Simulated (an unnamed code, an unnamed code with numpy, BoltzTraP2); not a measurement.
# Strain and the band edges of LiF (Griceite), part 2 of 2

What does a small strain do to the gap and valleys of LiF (Griceite)?

unnamed code; DFT LDA, scalar-relativistic, plane waves, PAW.

So far. Step 7 (Strained cell: along z, -0.5 %): The run ends at a pressure of -6.16 GPa. Step 8 (Strained cell: shear along [111], +0.5 %): The run ends at a pressure of -6.45 GPa.

### Step 9. Strained cell: shear along [111], -0.5 %

The opposite sign, so that central differences cancel the even orders.

The cell differs from the one that the last finished run ended in (a 2.863 → 2.834 Å, b 2.863 → 2.834 Å, c 2.863 → 2.834 Å, α 59.3 → 60.7°, β 59.3 → 60.7°, γ 59.3 → 60.7°).

input.yaml

```yaml
crystal:
  lattice:
    - [-0.02014, 2.00393, 2.00393]
    - [2.00393, -0.02014, 2.00393]
    - [2.00393, 2.00393, -0.02014]
  atoms:
    - { symbol: Li, position: [0.0, 0.0, 0.0] }
    - { symbol: F, position: [0.5, 0.5, 0.5] }
kpoints:
  mp_grid: { grid: [8, 8, 8] }
hamiltonian:
  xc: lda
scf:
  occupations: { method: gaussian, width: 0.01 }
  n_extra_bands: 6
output:
  forces: true
  stress: true
  eigenvalues: true
  eigenstates:
    kpoints:
      - [0.0, 0.0, 0.0]
      - [0.0, -0.070486653, 0.070486653]
      - [-0.070486653, 0.0, 0.070486653]
      - [-0.070486653, 0.070486653, 0.0]
      - [-0.070486653, -0.140973305, -0.070486653]
      - [-0.070486653, -0.070486653, -0.140973305]
      - [-0.140973305, -0.070486653, -0.070486653]
  write_potential: true
  volumetric_format: npy
```

Run with:

```sh
$ dft run input.yaml --threads 4 --pin off --max-ram 9216MiB --backend cpu --events-out ev --progress --plain --runs-dir out
```

Numbers of over 12 decimals in the logs are rounded to 6 here.

Output:

```text
[...]
Crystal: 2 atoms, lattice volume = 16.337 Å³
Basis set: ecut = 420 eV, 331 PW (Γ)
Bands: 11, of which v1, the nominal top of the filled ones, is band 5 counted from 1 (4 counted from 0)
Symmetry: 12 space group operations
[...]
k-points: 65 of 512
[...]
k-point 0: bands = [... 1 lower, -18.9982, 0.5557, 0.5557, 0.6357, 9.4249, 23.9761, 23.9761, 24.1417, ... 2 higher]
  k-point 1: bands = [... 1 lower, -18.9384, 0.1220, 0.5232, 0.5910, 9.8524, 20.6579, 22.3877, 22.5848, ... 2 higher]
  k-point 2: bands = [... 1 lower, -18.7888, -0.8269, 0.4474, 0.5046, 10.6359, 18.0625, 20.6362, 20.8143, ... 2 higher]
  k-point 64: bands = [... 1 lower, -18.5262, -1.9780, 0.3097, 0.3097, 10.9242, 17.1288, 18.8273, 18.8273, ... 2 higher]
[key lines of the parts left out:]
SCF converged after 6 iterations
Free energy (F): -998.665392 eV
Fermi energy:    5.030292 eV
P = ⅓ Tr σ = -6.4512 GPa (-64.512 kbar)
```

Run time: 0.44 s. Hardware: 4 threads of Arm Neoverse V2, shared host; peak memory 0.25 GiB; 1.1 s of CPU time.

From the run's Fermi level; bands 1 to 5 are filled. Levels at the listed points:

```
     k1       k2       k3  band 3 (eV)  band 4 (eV)  band 5 (eV)  band 6 (eV)  band 7 (eV)  band 8 (eV)
      0        0        0       -4.475       -4.475       -4.395        4.395        18.95        18.95
      0  -0.0705   0.0705       -4.811       -4.565       -4.412        4.773        16.06        17.05
-0.0705        0   0.0705       -4.811       -4.565       -4.412        4.773        16.06        17.05
-0.0705   0.0705        0       -4.811       -4.565       -4.412        4.773        16.06        17.05
-0.0705   -0.141  -0.0705        -4.78       -4.546       -4.472        4.775        16.24        17.12
-0.0705  -0.0705   -0.141        -4.78       -4.546       -4.472        4.775        16.24        17.12
 -0.141  -0.0705  -0.0705        -4.78       -4.546       -4.472        4.775        16.24        17.12
```

The run ends at a pressure of -6.45 GPa.

### Step 10. Deformation potentials

Levels of different cells share no zero. Differences between bands need none; single edges are taken against the potential at the nuclei and a deep semicore band.

This step: DFT LDA, scalar-relativistic, plane waves, PAW (unnamed code with numpy post-processing).

This step gave:

| Quantity | Value |
| --- | --- |
| bulk modulus | 58.3 GPa |
| conduction volume potential | -6.603 eV, from the deepest semicore band |
| valence volume potential | 2.345 eV, from the deepest semicore band |
| C11 | 97.7 GPa |
| C12 | 38.5 GPa |
| C44 | 61.1 GPa |
| effective acoustic potentials | 6.6 eV, electrons, as the scattering model takes them: the volume part, with a shear part where a uniaxial potential or b and d were obtained; below cubic symmetry the r.m.s. over the strain directions that were run, each counted once |
| volume deformation potential of the gap | -8.948 eV, dE_gap/dlnV |
| pressure coefficient of the gap | 153.5 meV/GPa |

Central differences at +-0.005; hydro per unit volume strain; trig: xy = yz = xz; mean over a degenerate set; potential at the nuclei: smooth potential under a Gaussian of 0.2 Å, mean over atoms; neither reference gives absolute potentials. Deformation, by row:

```
strain        band     point  kx (Å⁻¹)  ky (Å⁻¹)  kz (Å⁻¹)  dE/d(strain), from the electrostatic potential at the nuclei (eV)  the same from the deepest semicore band (eV)  lowest branch less the mean (eV)  highest branch less the mean (eV)
 hydro  conduction         Γ         0         0         0                                                             -7.926                                        -6.603                                 -                                  -
 hydro     valence  Γ-K 0.19         0      0.22     -0.22                                                              1.021                                         2.345                                 -                                  -
    zz  conduction         Γ         0         0         0                                                             -7.929                                        -6.598                                 -                                  -
    zz     valence  Γ-K 0.19         0      0.22     -0.22                                                              1.306                                         2.637                                 -                                  -
    zz     valence  Γ-K 0.19      0.22     -0.22         0                                                              0.442                                         1.773                                 -                                  -
  trig  conduction         Γ         0         0         0                                                             -0.011                                        -0.004                                 -                                  -
  trig     valence  Γ-K 0.19         0      0.22     -0.22                                                             -4.674                                        -4.668                                 -                                  -
  trig     valence  Γ-K 0.19     -0.22         0     -0.22                                                              5.214                                          5.22                                 -                                  -
```

One per cent more volume, by uniform scaling, moves the gap of 8.84 eV by -89 meV.

### Step 11. Outcome

| Quantity | Value |
| --- | --- |
| bulk modulus | 58.3 GPa |
| conduction volume potential | -6.603 eV, from the deepest semicore band |
| valence volume potential | 2.345 eV, from the deepest semicore band |
| C11 | 97.7 GPa |
| C12 | 38.5 GPa |
| C44 | 61.1 GPa |
| effective acoustic potentials | 6.6 eV, electrons, as the scattering model takes them: the volume part, with a shear part where a uniaxial potential or b and d were obtained; below cubic symmetry the r.m.s. over the strain directions that were run, each counted once |
| volume deformation potential of the gap | -8.948 eV, dE_gap/dlnV |
| pressure coefficient of the gap | 153.5 meV/GPa |

**Reading.** The gap changes by -8.95 eV per unit of uniform volume strain, and by 154 meV per GPa of hydrostatic pressure. Uniform shrinking of the cell opens the gap. Differences between bands need no reference. Shifts of a single edge depend on the reference, and neither one used here is absolute. The cell is held at the given size, where this functional leaves a pressure of -6.5 GPa; gaps, masses and elastic constants belong to that cell. Heavy hole masses rest on level differences of a few meV, which the changing plane-wave count disturbs at this cutoff; they can be off by a quarter.

[Launcher and loader lines and one remark on files are left out of these logs.]

[Logs are printed without paths, hosts, clocks, repeated set-up lines and the standing remarks that a program may print on its own settings, such as how far it seeks lower states.]

[Hosts, paths, dates, database ids (printed as entryN), source tags and the programs' standing remarks are cut or masked in the printed files.]
